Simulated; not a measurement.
**Phonon-limited resistivity of CoTe2 (Pnnm)**

Aim: how strongly do electrons couple to phonons in CoTe2 (Pnnm), and what resistivity does that give?

Program: an electronic-structure code. Level of theory: DFT PBEsol, scalar-relativistic, plane waves, PAW; PAW set soft_1. Results are calculated unless marked as measured.

Experimental background.

“CoTe2: A quantum critical Dirac metal with strong spin fluctuations” (2022, arxiv:2208.13334) reports for CoTe2, by heat capacity (Te self-flux grown single crystal): Sommerfeld coefficient γ (electronic specific heat coefficient from C/T vs T^2 below 7 K (unit …) 12.45 mJ/(mol K²).

## (1) The starting structure

Symmetry: Pnnm, No. 58, orthorhombic system. Conventional cell: a = 5.301 Å, b = 6.298 Å, c = 3.882 Å, α = 90.00°, β = 90.00°, γ = 90.00°. Nearest to Co lie 6 Te at 2.55 to 2.60 Å. Nearest to Te lie 3 Co at 2.55 to 2.60 Å and 1 Te at 2.92 Å. Farther neighbours and most contacts between anions are not listed.

## (2) Quick single point

A single point on a coarse mesh shows the starting pressure, whether the crystal is a metal and what a step costs.

input.yaml reads:

```yaml
crystal:
  lattice:
    - [5.301, 0.0, 0.0]
    - [0.0, 6.298, 0.0]
    - [0.0, 0.0, 3.882]
  atoms:
    - { symbol: Co, position: [0.0, 0.0, 0.0], spin: 3.0 }
    - { symbol: Co, position: [0.5, 0.5, 0.5], spin: 3.0 }
    - { symbol: Te, position: [0.22, 0.36, 0.0] }
    - { symbol: Te, position: [0.28, 0.86, 0.5] }
    - { symbol: Te, position: [0.78, 0.64, 0.0] }
    - { symbol: Te, position: [0.72, 0.14, 0.5] }
kpoints:
  mp_grid: { grid: [4, 4, 6] }
hamiltonian:
  xc: pbesol
  pseudopotentials: { kind: paw, paw: { folder: soft_1 }, xc_functional: pbe }
scf:
  occupations: { method: gaussian, width: 0.1 }
  lower_state_search: "off"
output:
  forces: true
  stress: true
  eigenvalues: true
  populations: true
magnetization:
  spin_polarized: true
```

The run is started by

```console
dft run input.yaml --threads 8 --pin off --max-ram 20480MiB --backend cpu --events-out ev --progress --plain --runs-dir out
```

Numbers of over 12 decimals in the logs are rounded to 6 here.

The log of the run:

```text
[the first part of the log is left out]
  E_aug_tail   = 0.000297  (compensation charges beyond the density's cutoff)
  E_ewald      = -11463.037749
  E_core_change = 1.876084  (= ΣΔE_core)
  E_smearing   = -0.019754  (= −TS)
  E_closure    = 0.000000  (closes the sum)
  Σ components = -37793.710325   (vs F -37793.710325, Δ=0.00e0)
--- Forces (eV/Å), atoms counted from 1 ---
  atom   1  Co     0.00000000    -0.00000000     0.00000000
  atom   2  Co     0.00000000    -0.00000000     0.00000000
  atom   3  Te     0.43974078     0.05563707     0.00000000
  atom   4  Te    -0.43974078     0.05563707     0.00000000
  atom   5  Te    -0.43974078    -0.05563707     0.00000000
  atom   6  Te     0.43974078    -0.05563707     0.00000000
  max |Σ_I F_I| component: 1.39e-17 eV/Å
--- Stress (GPa, compression-positive) ---
       -2.712782       0.000000      -0.000000
        0.000000      -3.218407      -0.000000
       -0.000000      -0.000000      -2.776369
  P = ⅓ Tr σ = -2.9025 GPa (-29.025 kbar)
--- Band table (eV; the first three rows and the last of 72) ---
  k-point 0 ↑: bands = ["-81.3202", "-81.3201", "-44.9063", "-44.9062", "-44.7203", "-44.7202", "-44.6990", "-44.6989", "-24.2573", "-24.2543", "-24.2044", "-24.1970", "-24.1908", "-24.1840", "-24.1787", "-24.1779", "-24.1765", "-24.1706", "-24.1652", "-24.1581", "-24.1115", "-24.1061", "-24.1051", "-24.1040", "-24.0993", "-24.0973", "-24.0963", "-24.0951", "-1.0630", "1.4315", "1.8707", "2.5325", "6.4551", "7.6656", [...]
  k-point 1 ↑: bands = ["-81.3202", "-81.3201", "-44.9062", "-44.9062", "-44.7203", "-44.7202", "-44.6992", "-44.6991", "-24.2568", "-24.2543", "-24.2040", "-24.1976", "-24.1907", "-24.1831", "-24.1797", "-24.1784", "-24.1764", "-24.1717", "-24.1639", "-24.1583", "-24.1098", "-24.1061", "-24.1042", "-24.1037", "-24.0981", "-24.0979", "-24.0965", "-24.0951", "-0.8471", "1.4229", "2.0047", "2.5988", "6.7023", "7.6215", [...]
  k-point 2 ↑: bands = ["-81.3201", "-81.3201", "-44.9062", "-44.9062", "-44.7202", "-44.7202", "-44.6995", "-44.6995", "-24.2557", "-24.2544", "-24.2028", "-24.1991", "-24.1897", "-24.1833", "-24.1810", "-24.1774", "-24.1773", "-24.1739", "-24.1618", "-24.1589", "-24.1062", "-24.1054", "-24.1027", "-24.1026", "-24.0996", "-24.0996", "-24.0948", "-24.0932", "-0.2451", "1.2104", "2.3348", "2.7075", "7.1494", "7.5384", [...]
  k-point 35 ↓: bands = ["-80.9393", "-80.9393", "-44.5293", "-44.5293", "-44.3480", "-44.3480", "-44.3356", "-44.3356", "-24.2496", "-24.2496", "-24.2012", "-24.2012", "-24.1810", "-24.1810", "-24.1739", "-24.1739", "-24.1714", "-24.1714", "-24.1582", "-24.1582", "-24.1045", "-24.1045", "-24.0989", "-24.0989", "-24.0971", "-24.0971", "-24.0935", "-24.0935", "1.1822", "1.1822", "1.9444", "1.9444", "6.7506", "6.7506", [...]
--- Löwdin populations: 6 sites ---
  site symbol       q [e]    m [muB]
     0     Co     16.6938     0.3152
     1     Co     16.6938     0.3152
     2     Te     15.9765     0.0183
     3     Te     15.9765     0.0183
     4     Te     15.9765     0.0183
     5     Te     15.9765     0.0183
  spilling = 0.007210 (of n_electrons = 98.000000)
```

Wall time 10 s (8 threads of Arm Neoverse V2, shared host); peak memory 0.85 GiB; 71 s of CPU time.

Numbers from this step:

| Item | Value |
| --- | --- |
| magnetization | 0.6925 μB |
| absolute magnetization | 0.7752 μB |
| site moments | 0.3238, 0.3238, 0.006302, 0.006302, 0.006302, 0.006302 μB |
| pressure | -2.903 GPa |
| volume per atom | 21.60 Å³/atom |
| metallic on mesh | yes |
| gap on the k-mesh | 0 eV |

The start is at -2.9 GPa on this mesh and has no gap.

## (3) Relaxing cell and atoms

The structure is brought to rest under this functional.

input.yaml, the sections that differ from step 2:

```yaml
crystal:
  lattice:
    - [5.301, 0.0, 0.0]
    - [0.0, 6.298, 0.0]
    - [0.0, 0.0, 3.882]
  atoms:
    - { symbol: Co, position: [0.0, 0.0, 0.0], spin: 0.36 }
    - { symbol: Co, position: [0.5, 0.5, 0.5], spin: 0.36 }
    - { symbol: Te, position: [0.22, 0.36, 0.0] }
    - { symbol: Te, position: [0.28, 0.86, 0.5] }
    - { symbol: Te, position: [0.78, 0.64, 0.0] }
    - { symbol: Te, position: [0.72, 0.14, 0.5] }
kpoints:
  mp_grid: { grid: [6, 4, 6] }
scf:
  occupations: { method: gaussian, width: 0.1 }
relax:
  adjacent_minimum: "off"
  f_tol: 0.005
  max_steps: 80
  cell: { stress_tol: 0.05 }
# hamiltonian, output, magnetization: as in step 2
```

The log of the run:

```text
[...]
Crystal: 6 atoms, lattice volume = 129.603 Å³
Basis set: ecut = 420 eV, 2557 PW (Γ), exchange–correlation on 72×90×54 points (8 copies of the dense FFT grid, shifted against one another)
Bands: 60, of which v1, the nominal top of the filled ones, is band 49 counted from 1 (48 counted from 0)
Symmetry: 8 space group operations
[...]
k-points: 48 of 144
[...]
Starting moments: Σ|m| = 0.72 μB on 2 of 6 sites
[...]
SCF iter   1: F=—  HF=-37789.904995 eV  |F-HF|=—  |Δ(HF+E_count)|=         —  Δρ=2.39e-2 (↑2.39e-2 ↓2.22e-2)  dr2=4.01e0  dr2_m=1.50e-2  M=0.760 μB ∫|m|=0.812 μB  β_m=0.30  ethr=3.10e-3  ⟨swp⟩=7.5  Hψ=23082  notcnv=0  defer=77
[...]
spin=Collinear: Kerker preconditioning applied to the charge; magnetization (m = ρ↑ − ρ↓) channel mixes plain (no charge-response kernel on spin).
SCF iter   2: F=—  HF=-37791.796400 eV  |F-HF|=—  |Δ(HF+E_count)|=    1.89e0  Δρ=2.02e-2 (↑2.02e-2 ↓1.92e-2)  dr2=3.46e0  dr2_m=6.15e-3  M=0.749 μB ∫|m|=0.809 μB  β_m=0.40  ethr=3.10e-3  ⟨swp⟩=2.0  Hψ=7146  notcnv=0  defer=469
[...]
SCF iter  17: F=-37793.707343 eV  HF=-37793.707343 eV  |F-HF|=5.11e-9  |Δ(HF+E_count)|=  2.76e-10  Δρ=1.09e-6 (↑9.47e-7 ↓1.09e-6)  dr2=5.63e-9  dr2_m=7.93e-12  M=0.854 μB ∫|m|=0.956 μB  ethr=7.51e-12  ⟨swp⟩=10.4  Hψ=21211  notcnv=0
SCF 1 converged in 17 iterations: F = -37793.707343 eV  dr2 = 5.63e-9
[...]
relax step   1: F+E_penalty+E_count = -37793.70734267 eV  Δ(F+E_penalty+E_count) = +0.000e0 eV  max|allowed force component| = 4.271e-1 eV/Å  Δτ_max = 0.0000 Å  P = -2.808 GPa  Ω = 129.603 Å³  (17 SCF iters, dr2 threshold 1.00e-7 eV, accepted)
Crystal: 6 atoms, lattice volume = 124.916 Å³
Basis set: ecut = 420 eV, 2429 PW (Γ), exchange–correlation on 72×90×54 points (8 copies of the dense FFT grid, shifted against one another)
[...]
Starting moments: Σ|m| = 0.72 μB on 2 of 6 sites; this step starts from the density that it was given
[...]
iter 1 solved again at ethr=2.51e-5 eV; its pass at ethr=3.10e-3 eV (dr2=2.46e-2 eV) is discarded
[...]
SCF iter  11: F=-37793.702759 eV  HF=-37793.702759 eV  |F-HF|=2.17e-8  |Δ(HF+E_count)|=   9.39e-9  Δρ=2.45e-6 (↑2.45e-6 ↓1.78e-6)  dr2=2.38e-8  dr2_m=1.74e-10  M=0.000 μB ∫|m|=0.000 μB  ethr=1.11e-10  ⟨swp⟩=6.6  Hψ=25421  notcnv=0
WARN: the starting moments were not kept: the SCF closed with an absolute magnetisation of 5.9e-5 μB, where they sum to 0.72 μB in size (2 sites). That is at most 0.1 of that sum. Measured as dr2_m measures the in/out step, that magnetisation stands 3.0e-9 eV from none, at or under the dr2_threshold of 6.0e-7 eV: it is no larger than a step whose dr2_m would equal this threshold. The system may hold no moment; this S [...]
SCF 2 converged in 11 iterations: F = -37793.702759 eV  dr2 = 2.38e-8
[...]
relax step   2: F+E_penalty+E_count = -37793.70275857 eV  Δ(F+E_penalty+E_count) = +4.584e-3 eV  max|allowed force component| = 4.815e-1 eV/Å  Δτ_max = 0.1102 Å  P = +1.201 GPa  Ω = 124.916 Å³  energy of the carried Pulay correction = +1.781e-3 eV  (11 SCF iters, dr2 threshold 6.00e-7 eV, rejected (line search))
Crystal: 6 atoms, lattice volume = 125.930 Å³
Basis set: ecut = 420 eV, 2469 PW (Γ), exchange–correlation on 72×90×54 points (8 copies of the dense FFT grid, shifted against one another)
[...]
SCF iter  18: F=-37793.790273 eV  HF=-37793.790273 eV  |F-HF|=7.28e-12  |Δ(HF+E_count)|=  1.46e-11  Δρ=8.76e-9 (↑8.76e-9 ↓8.17e-9)  dr2=4.49e-13  dr2_m=5.43e-16  M=0.000 μB ∫|m|=0.000 μB  ethr=1.00e-12  ⟨swp⟩=3.1  Hψ=18519  notcnv=0
the starting moments were not kept: the SCF closed with an absolute magnetisation of 9.2e-7 μB, where they sum to 0.72 μB in size (2 sites). That is at most 0.1 of that sum. Measured as dr2_m measures the in/out step, that magnetisation stands 7.2e-13 eV from none, at or under the dr2_threshold of 6.0e-11 eV: it is no larger than a step whose dr2_m would equal this threshold.
SCF 3 converged in 18 iterations: F = -37793.790273 eV  dr2 = 4.49e-13
relax step   3: F+E_penalty+E_count = -37793.79027262 eV  Δ(F+E_penalty+E_count) = -8.293e-2 eV  max|allowed force component| = 4.997e-2 eV/Å  Δτ_max = 0.0464 Å  P = -0.179 GPa  Ω = 125.930 Å³  energy of the carried Pulay correction = +1.390e-3 eV  (18 SCF iters, accepted)
[...]
relax step   4: F+E_penalty+E_count = -37793.78893398 eV  Δ(F+E_penalty+E_count) = +1.339e-3 eV  max|allowed force component| = 1.979e-2 eV/Å  Δτ_max = 0.0128 Å  P = -0.082 GPa  Ω = 125.934 Å³  energy of the carried Pulay correction = +1.389e-3 eV  (8 SCF iters, dr2 threshold 2.34e-7 eV, rejected (line search))
[...]
relax step   5: F+E_penalty+E_count = -37793.79142639 eV  Δ(F+E_penalty+E_count) = -1.154e-3 eV  max|allowed force component| = 1.374e-3 eV/Å  Δτ_max = 0.0067 Å  P = -0.009 GPa  Ω = 125.782 Å³  energy of the carried Pulay correction = +1.447e-3 eV  (14 SCF iters, accepted)
[...]
SCF iter  11: F=-37793.789953 eV  HF=-37793.789953 eV  |F-HF|=1.46e-11  |Δ(HF+E_count)|=  2.91e-11  Δρ=2.97e-8 (↑2.52e-8 ↓2.97e-8)  dr2=3.99e-12  dr2_m=6.74e-15  M=-0.000 μB ∫|m|=0.000 μB  ethr=1.00e-12  ⟨swp⟩=3.2  Hψ=17630  notcnv=0
[...]
SCF 6 converged in 11 iterations: F = -37793.789953 eV  dr2 = 3.99e-12
relax step   6: F+E_penalty+E_count = -37793.78995267 eV  Δ(F+E_penalty+E_count) = +1.474e-3 eV  max|allowed force component| = 1.320e-3 eV/Å  Δτ_max = 0.0000 Å  P = -0.006 GPa  Ω = 125.782 Å³  stress off target by 1.60e-2 GPa  SCF on the basis re-selected at this cell (its energy is not comparable with the rows above)  (11 SCF iters)
basis re-selected at this cell: Δ(F+E_penalty+E_count) = +1.474e-3 eV, ΔP = +0.003 GPa vs the last step (what re-selecting the basis moved, of the pressure what is left beyond the Pulay correction that the steps carried, after the strain that the cell walked since its last selection, with what the two solves' SCF thresholds leave and, on support functions, any second-order correction that the steps lacked; it is no m [...]
SCF converged after 11 iterations
Magnetization: -0.0000 μB (49.0000 up, 49.0000 down)
Absolute magnetization: 0.0000 μB (∫|ρ↑−ρ↓|, with the PAW one-centre terms)
[...]
Per-site moments (μB) at R_I (Å): [(-1.5687588233529948e-6, 1.046653), (-1.568758823627096e-6, 1.046653), (-3.779297740728619e-8, 1.046653), (-3.779297774680709e-8, 1.046653), (-3.7792977556952885e-8, 1.046653), (-3.779297778750446e-8, 1.046653)]
Free energy (F): -37793.789953 eV
[...]
Internal energy: -37793.762598 eV  (E = F + TS)
E sigma→0 (E₀):  -37793.776275 eV
Entropy (-TS):   -0.027355 eV (-4.559 meV/atom)
Fermi energy:    13.968608 eV
[...]
--- Forces (eV/Å), atoms counted from 1 ---
  atom   1  Co    -0.00000000     0.00000000     0.00000000
  atom   2  Co     0.00000000     0.00000000     0.00000000
  atom   3  Te     0.00131994     0.00088446     0.00000000
  atom   4  Te    -0.00131994     0.00088446     0.00000000
  atom   5  Te    -0.00131994    -0.00088446    -0.00000000
  atom   6  Te     0.00131994    -0.00088446    -0.00000000
  max |Σ_I F_I| component: 6.94e-18 eV/Å
--- Stress (GPa, compression-positive) ---
       -0.005364       0.000000       0.000000
        0.000000       0.002768      -0.000000
        0.000000      -0.000000      -0.016019
  P = ⅓ Tr σ = -0.0062 GPa (-0.062 kbar)
--- Band table (eV; the first three rows and the last of 96) ---
  k-point 0 ↑: bands = [... 45 lower, 12.5049, 12.7187, 13.5094, 13.6357, 15.0008, 15.7316, 15.9697, 16.1493, ... 7 higher]
  k-point 1 ↑: bands = [... 45 lower, 12.2609, 12.8652, 13.2172, 13.8019, 14.2423, 14.7765, 15.7103, 15.8248, ... 7 higher]
  k-point 2 ↑: bands = [... 45 lower, 12.3492, 12.7389, 12.8097, 13.7247, 14.0332, 14.0759, 14.8398, 15.0129, ... 7 higher]
  k-point 47 ↓: bands = [... 45 lower, 12.5188, 12.6735, 12.6735, 14.3921, 14.3921, 14.7174, 14.7174, 15.0694, ... 7 higher]
--- Relaxed structure (5 steps of the walk, 3 accepted, 1 SCFs on fresh bases) ---
  F+E_penalty+E_count = -37793.78995267 eV   max|allowed force component| = 1.320e-3 eV/Å   (the final SCF, on the basis selected at the relaxed cell)
  cell:  # Å, volume = 125.7823 Å³
    - [5.263209, 0, 0]
    - [0, 6.184092, 0]
    - [0, 0, 3.864498]
  atoms:
    - { symbol: Co, position: [0, 0, 0] }
    - { symbol: Co, position: [0.5, 0.5, 0.500000] }
    - { symbol: Te, position: [0.229700, 0.360734, 0] }
    - { symbol: Te, position: [0.270300, 0.860734, 0.500000] }
    - { symbol: Te, position: [0.770300, 0.639266, 0] }
    - { symbol: Te, position: [0.729700, 0.139266, 0.500000] }
--- Löwdin populations: 6 sites ---
  site symbol       q [e]    m [muB]
     0     Co     16.7150    -0.0000
     1     Co     16.7150    -0.0000
     2     Te     15.9600    -0.0000
     3     Te     15.9600    -0.0000
     4     Te     15.9600    -0.0000
     5     Te     15.9600    -0.0000
  spilling = 0.007449 (of n_electrons = 98.000000)
```

It took 69 s on 8 threads; peak memory 0.99 GiB.

Relaxation path:

```
step  energy less that of the first step (eV)  largest force component (eV/Å)  pressure (GPa)  volume (Å³)
   1                                   0.0000                          0.4271           -2.81       129.60
   2                                   0.0046                          0.4815            1.20       124.92
   3                                  -0.0829                          0.0500           -0.18       125.93
   4                                  -0.0816                          0.0198           -0.08       125.93
   5                                  -0.0841                          0.0014           -0.01       125.78
  6*                                  -0.0826                          0.0013           -0.01       125.78
```

Relaxation steps marked * repeat the geometry before them on a plane-wave basis chosen anew for their cell, so energy and pressure can jump there. Relaxation steps 2, 4 were tried and not accepted.

Forces are held to the 8 operations that the run works with; a distortion that breaks them can't arise in this run.

```
conventional cell, symmetrised  before  after  change
                         a (Å)   5.301  5.263  -0.7 %
                         b (Å)   6.298  6.184  -1.8 %
                         c (Å)   3.882  3.864  -0.5 %
              volume (Å³/atom)   21.60  20.96  -2.9 %
```

The atoms that moved most (Å, as changes of fractional coordinates times the final cell):

```
atom      dx      dy     dz  length
 Te3   0.051   0.005  0.000   0.051
 Te6   0.051  -0.005  0.000   0.051
 Te4  -0.051   0.005  0.000   0.051
 Te5  -0.051  -0.005  0.000   0.051
```

The relaxed structure:

```cif
data_structure
_symmetry_space_group_name_H-M 'P 1'
_symmetry_Int_Tables_number 1
_cell_length_a 5.2632
_cell_length_b 6.1841
_cell_length_c 3.8645
_cell_angle_alpha 90.000
_cell_angle_beta 90.000
_cell_angle_gamma 90.000
_cell_volume 125.78
loop_
_atom_site_label
_atom_site_type_symbol
_atom_site_fract_x
_atom_site_fract_y
_atom_site_fract_z
_atom_site_occupancy
Co1 Co 0.00000 0.00000 0.00000 1
Co2 Co 0.50000 0.50000 0.50000 1
Te3 Te 0.22970 0.36073 0.00000 1
Te4 Te 0.27030 0.86073 0.50000 1
Te5 Te 0.77030 0.63927 0.00000 1
Te6 Te 0.72970 0.13927 0.50000 1
```

Numbers from this step:

| Item | Value |
| --- | --- |
| pressure | -0.006205 GPa |
| volume per atom | 20.96 Å³/atom |

The largest force is now 0.0013 eV/Å and the largest stress component 0.016 GPa.

## (4) Tight relaxation

Phonons are second derivatives about the minimum, so the remaining forces must be small: the thresholds are tightened.

input.yaml reads:

```yaml
crystal:
  lattice:
    - [5.2632087705, 0.0, 0.0]
    - [0.0, 6.1840915288, 0.0]
    - [0.0, 0.0, 3.8644980351]
  atoms:
    - { symbol: Co, position: [0.0, 0.0, 0.0] }
    - { symbol: Co, position: [0.5, 0.5, 0.5] }
    - { symbol: Te, position: [0.2297003389, 0.3607338038, 0.0] }
    - { symbol: Te, position: [0.2702996611, 0.8607338038, 0.5] }
    - { symbol: Te, position: [0.7702996611, 0.6392661962, 0.0] }
    - { symbol: Te, position: [0.7297003389, 0.1392661962, 0.5] }
kpoints:
  mp_grid: { grid: [6, 5, 8] }
hamiltonian:
  xc: pbesol
  pseudopotentials: { kind: paw, paw: { folder: soft_1 }, xc_functional: pbe }
scf:
  occupations: { method: methfessel_paxton, width: 0.2 }
output:
  forces: true
  stress: true
  eigenvalues: true
relax:
  adjacent_minimum: "off"
  f_tol: 0.001
  max_steps: 60
  cell: { stress_tol: 0.01 }
```

The log of the run:

```text
[the first part of the log is left out]
  E_closure    = -0.000000  (closes the sum)
  Σ components = -37793.781035   (vs F -37793.781035, Δ=0.00e0)
--- Forces (eV/Å), atoms counted from 1 ---
  atom   1  Co    -0.00000000    -0.00000000     0.00000000
  atom   2  Co     0.00000000     0.00000000     0.00000000
  atom   3  Te     0.00069466    -0.00091658     0.00000000
  atom   4  Te    -0.00069466    -0.00091658     0.00000000
  atom   5  Te    -0.00069466     0.00091658     0.00000000
[...]
--- Band table (eV; the first three rows and the last of 60) ---
[...]
--- Relaxed structure (3 steps of the walk, 2 accepted, 1 SCFs on fresh bases) ---
[...]
cell:  # Å, volume = 125.7678 Å³
    - [5.258730, 0.0, 0.0]
    - [0.0, 6.190411, 0.0]
    - [0.0, 0.0, 3.863394]
  atoms:
    - { symbol: Co, position: [0.0, 0, 0.0] }
    - { symbol: Co, position: [0.5, 0.5, 0.5] }
    - { symbol: Te, position: [0.229492, 0.360493, 0.0] }
    - { symbol: Te, position: [0.270508, 0.860493, 0.5] }
    - { symbol: Te, position: [0.770508, 0.639507, 0.0] }
    - { symbol: Te, position: [0.729492, 0.139507, 0.5] }
[key lines of the parts left out:]
P = ⅓ Tr σ = 0.0019 GPa (0.019 kbar)
```

Run time: 18 s. Hardware: 8 threads; peak memory 0.81 GiB.

Step by step:

```
step  energy less that of the first step (eV)  largest force component (eV/Å)  pressure (GPa)  volume (Å³)
   1                                   0.0000                          0.0100            0.00       125.78
   2                                   0.0002                          0.0165            0.00       125.74
   3                                  -0.0001                          0.0009            0.00       125.77
   4                                  -0.0001                          0.0009            0.00       125.77
```

The log counts 1 steps on a newly chosen plane-wave basis, not all of them marked here; energy and pressure can jump at such steps. Relaxation step 2 was tried and not accepted.

```
conventional cell, symmetrised  before  after  change
                         a (Å)   5.263  5.259  -0.1 %
                         b (Å)   6.184  6.190  +0.1 %
                         c (Å)   3.864  3.863  -0.0 %
              volume (Å³/atom)   20.96  20.96  -0.0 %
```

Final coordinates:

```cif
data_structure
_symmetry_space_group_name_H-M 'P 1'
_symmetry_Int_Tables_number 1
_cell_length_a 5.2587
_cell_length_b 6.1904
_cell_length_c 3.8634
_cell_angle_alpha 90.000
_cell_angle_beta 90.000
_cell_angle_gamma 90.000
_cell_volume 125.77
loop_
_atom_site_label
_atom_site_type_symbol
_atom_site_fract_x
_atom_site_fract_y
_atom_site_fract_z
_atom_site_occupancy
Co1 Co 0.00000 0.00000 0.00000 1
Co2 Co 0.50000 0.50000 0.50000 1
Te3 Te 0.22949 0.36049 0.00000 1
Te4 Te 0.27051 0.86049 0.50000 1
Te5 Te 0.77051 0.63951 0.00000 1
Te6 Te 0.72949 0.13951 0.50000 1
```

This step gave:

```
pressure : 0.001872 GPa
```

The largest force is now 9.2e-4 eV/Å and the largest stress component 0.0091 GPa, small enough for phonons.

(Continued in part 2 of 3.)

[Logs are printed without paths, hosts, clocks, repeated set-up lines and the standing remarks that a program may print on its own settings, such as how far it seeks lower states.]

[Hosts, paths, dates, database ids (printed as entryN), source tags and the programs' standing remarks are cut or masked in the printed files.]
